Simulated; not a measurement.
# Cr2CdS4: parallel and opposed starts, part 2 of 2

A self-consistent run ends on one state, which hangs on the start. Several orders of Cr2CdS4 are therefore started and their energies compared.

Plane-wave spin-polarised DFT; first run at PBEsol with U = 3.5 eV on Cr d; each input names its own settings.

So far, largest site moment (μB): step 2 (order 1, typed as ferro ++++) 2.95; step 3 (start 2: antiferro ++−−) 2.89.

## Step 4: Run 3 (ferri +++−)

Level of this step: PBEsol with U = 3.5 eV on Cr d; plane-wave spin-polarised DFT, collinear, default PAW files, self-consistent single point.

The density is converged from the given moments; the state reached depends on that start.

The shells start from the occupation matrices of the lowest run so far, in the hope that the orders share one orbital state.

The input, input.yaml:

```yaml
crystal:
  lattice:
    - [0.0, 5.1087, 5.1087]
    - [5.1087, 0.0, 5.1087]
    - [5.1087, 5.1087, 0.0]
  atoms:
    - { symbol: Cr, position: [0.625, 0.625, 0.625], spin: 3.0 }
    - { symbol: Cr, position: [0.125, 0.625, 0.625], spin: 3.0 }
    - { symbol: Cr, position: [0.625, 0.625, 0.125], spin: 3.0 }
    - { symbol: Cr, position: [0.625, 0.125, 0.625], spin: -3.0 }
    - { symbol: Cd, position: [0.0, 0.0, 0.0] }
    - { symbol: Cd, position: [0.25, 0.25, 0.25] }
    - { symbol: S, position: [0.3893, 0.3893, 0.3893] }
    - { symbol: S, position: [0.4179, 0.8607, 0.8607] }
    - { symbol: S, position: [0.3893, 0.3893, 0.8321] }
    - { symbol: S, position: [0.8607, 0.4179, 0.8607] }
    - { symbol: S, position: [0.8321, 0.3893, 0.3893] }
    - { symbol: S, position: [0.8607, 0.8607, 0.8607] }
    - { symbol: S, position: [0.3893, 0.8321, 0.3893] }
    - { symbol: S, position: [0.8607, 0.8607, 0.4179] }
magnetization:
  spin_polarized: true
kpoints:
  mp_grid: { grid: [6, 6, 6] }
hamiltonian:
  xc: pbesol
  hubbard:
    occupation_matrices:
      a0_more:
        matrix:
          - [0.5274, 0.0003, 0.0003, 0.0, 0.0006]
          - [0.0003, 0.9855, -0.0015, 0.0005, 0.0015]
          - [0.0003, -0.0015, 0.9855, -0.0005, 0.0015]
          - [0.0, 0.0005, -0.0005, 0.5274, 0.0]
          - [0.0006, 0.0015, 0.0015, 0.0, 0.9855]
      a0_less:
        matrix:
          - [0.255, -0.0028, -0.0028, 0.0, -0.0057]
          - [-0.0028, 0.0558, 0.0011, -0.0049, -0.0011]
          - [-0.0028, 0.0011, 0.0558, 0.0049, -0.0011]
          - [0.0, -0.0049, 0.0049, 0.255, 0.0]
          - [-0.0057, -0.0011, -0.0011, 0.0, 0.0558]
      a1_more:
        matrix:
          - [0.5274, -0.0003, 0.0003, 0.0, -0.0006]
          - [-0.0003, 0.9855, 0.0015, -0.0005, 0.0015]
          - [0.0003, 0.0015, 0.9855, -0.0005, -0.0015]
          - [0.0, -0.0005, -0.0005, 0.5274, 0.0]
          - [-0.0006, 0.0015, -0.0015, 0.0, 0.9855]
      a1_less:
        matrix:
          - [0.255, 0.0028, -0.0028, 0.0, 0.0057]
          - [0.0028, 0.0558, -0.0011, 0.0049, -0.0011]
          - [-0.0028, -0.0011, 0.0558, 0.0049, 0.0011]
          - [0.0, 0.0049, 0.0049, 0.255, 0.0]
          - [0.0057, -0.0011, 0.0011, 0.0, 0.0558]
      a2_more:
        matrix:
          - [0.5274, -0.0003, -0.0003, 0.0, 0.0006]
          - [-0.0003, 0.9855, -0.0015, -0.0005, -0.0015]
          - [-0.0003, -0.0015, 0.9855, 0.0005, -0.0015]
          - [0.0, -0.0005, 0.0005, 0.5274, 0.0]
          - [0.0006, -0.0015, -0.0015, 0.0, 0.9855]
      a2_less:
        matrix:
          - [0.255, 0.0028, 0.0028, 0.0, -0.0057]
          - [0.0028, 0.0558, 0.0011, 0.0049, 0.0011]
          - [0.0028, 0.0011, 0.0558, -0.0049, 0.0011]
          - [0.0, 0.0049, -0.0049, 0.255, 0.0]
          - [-0.0057, 0.0011, 0.0011, 0.0, 0.0558]
      a3_more:
        matrix:
          - [0.5274, 0.0003, -0.0003, 0.0, -0.0006]
          - [0.0003, 0.9855, 0.0015, 0.0005, -0.0015]
          - [-0.0003, 0.0015, 0.9855, 0.0005, 0.0015]
          - [0.0, 0.0005, 0.0005, 0.5274, 0.0]
          - [-0.0006, -0.0015, 0.0015, 0.0, 0.9855]
      a3_less:
        matrix:
          - [0.255, -0.0028, 0.0028, 0.0, 0.0057]
          - [-0.0028, 0.0558, -0.0011, -0.0049, 0.0011]
          - [0.0028, -0.0011, 0.0558, -0.0049, -0.0011]
          - [0.0, -0.0049, -0.0049, 0.255, 0.0]
          - [0.0057, 0.0011, -0.0011, 0.0, 0.0558]
    sites:
      - { site: 0, l: d, u_eff: 3.5, starting_ns: [{ spin: up, occupation_matrix: a0_more }, { spin: down, occupation_matrix: a0_less }] }
      - { site: 1, l: d, u_eff: 3.5, starting_ns: [{ spin: up, occupation_matrix: a1_more }, { spin: down, occupation_matrix: a1_less }] }
      - { site: 2, l: d, u_eff: 3.5, starting_ns: [{ spin: up, occupation_matrix: a2_more }, { spin: down, occupation_matrix: a2_less }] }
      - { site: 3, l: d, u_eff: 3.5, starting_ns: [{ spin: up, occupation_matrix: a3_less }, { spin: down, occupation_matrix: a3_more }] }
    projectors: ortho-atomic
scf:
  occupations: { method: fermi_dirac, width: 0.1 }
  lower_state_search: "off"
checkpoint:
  write: ground.run
  compress: false
  write_wavefunctions: false
  write_every: 100000
```

Command:

```bash
> dft run input.yaml --threads 4 --pin off --max-ram 15360MiB --backend cpu --events-out ev --progress --plain --runs-dir out
```

Numbers of over 12 decimals in the logs are rounded to 6 here.

The log of the run:

```text
[...]
Crystal: 14 atoms, lattice volume = 266.662 Å³
Basis set: ecut = 420 eV, 5161 PW (Γ)
Bands: 94, of which v1, the nominal top of the filled ones, is band 72 counted from 1 (71 counted from 0)
Symmetry: 4 space group operations
k-points: 68 of 216
[...]
Starting moments: Σ|m| = 12 μB on 4 of 14 sites
[...]
Free energy (F): -36845.494903 eV
[...]
Internal energy: -36845.493074 eV  (E = F + TS)
E sigma→0 (E₀):  -36845.493989 eV
Entropy (-TS):   -0.001829 eV (-0.131 meV/atom)
Fermi energy:    8.949955 eV
[...]
--- Specified on-site occupations, and those of the state reported ---
  electrons in the specified blocks: 18.7548 specified, 18.7391 found
[...]
Occupation matrices written to <dir>
[key lines of the parts left out:]
SCF converged after 14 iterations
Magnetization: 6.0000 μB (75.0000 up, 69.0000 down)
```

Run time: 62 s. Hardware: 4 threads of Arm Neoverse V2, shared host; peak memory 2.9 GiB; 4.1 min of CPU time.

Site moment by atom:

```tsv
atom	site moment (μB)
Cr1	2.92
Cr2	2.92
Cr3	2.92
Cr4	-2.85
Cd5	0.00
Cd6	0.00
S7	-0.05
S8	-0.05
S9	-0.05
S10	-0.14
S11	-0.05
S12	-0.05
S13	-0.14
S14	-0.05
```

The run ends ferrimagnetic, with moments up to 2.92 μB, 13.6 meV an atom above the first run in free energy.

## Step 5: Ranking

Lowest of the starts tried; no proof of the ground state. Ranking, by row:

```tsv
typed order	final state	order kept	energy over the lowest (meV an atom)	energy (meV a magnetic atom)	largest moment (μB)	net moment (μB a cell)	atoms
ferro ++++	ferromagnetic	yes	0	0	2.95	12	14
ferri +++-	ferrimagnetic	yes	13.64	47.76	2.918	6	14
antiferro ++--	antiferromagnetic	yes	18.16	63.56	2.886	0	14
```

## Step 6: Check by the couplings

Couplings from a run on the lowest state (constrained moments), the nearest shells, then any above a tenth of the largest J:

```tsv
pair	distance (Å)	mean J (meV)	range within the shell (meV)
Cr–Cr	3.61	8.07	0
Cr–Cr	6.26	0.0156	0
Cr–Cr	7.22	-0.491	0.19
Cr–Cr	8.08	0.0686	0
Cr–Cr	9.56	0.0017	0
Cr–Cr	10.22	0.00599	0
```

With E = −Σ J e·e over ordered pairs, summed pair by pair out to 10.84 Å, the orders cost (meV a magnetic atom):

```tsv
typed order	self-consistent	from the couplings
ferro ++++	0.0	0.0
ferri +++-	47.8	49.5
antiferro ++--	63.6	65.9
```

## Step 7: Results

```json
{
  "lowest state found": "ferromagnetic (typed ferro ++++)",
  "largest site moment in that state": "2.95 μB",
  "net moment a cell in that state": "12 μB",
  "next state": "ferrimagnetic, 47.8 meV a magnetic atom higher"
}
```

In words: Of the runs that finished, the ferromagnetic state from the start «ferro ++++» lies lowest, with moments up to 2.95 μB, 48 meV a magnetic atom below the next, a ferrimagnetic state. The moments on Cr change by no more than 4 % between the orders, so they keep their size. The couplings rank the orders as the self-consistent runs do; the largest miss is 2.38 meV, on an order at 63.6 meV.

To bear in mind: Only 3 distinct end states were reached, which is no proof of the ground state: further patterns and wavevectors are not in the ranking. The cell is a database entry; whether it is the phase that this substance takes at low temperature was not checked, so the results belong to this structure alone.

[Logs and program files are shortened in this print: banners, set-up blocks, solver, clock and traceback lines can be left out without a mark of their own.]

[Logs are printed without paths, hosts, clocks, repeated set-up lines and the standing remarks that a program may print on its own settings, such as how far it seeks lower states.]

[Hosts, paths, dates, database ids (printed as entryN), source tags and the programs' standing remarks are cut or masked in the printed files.]

[Where a cell is said to come from a database of computed structures, the database is the Materials Project.]
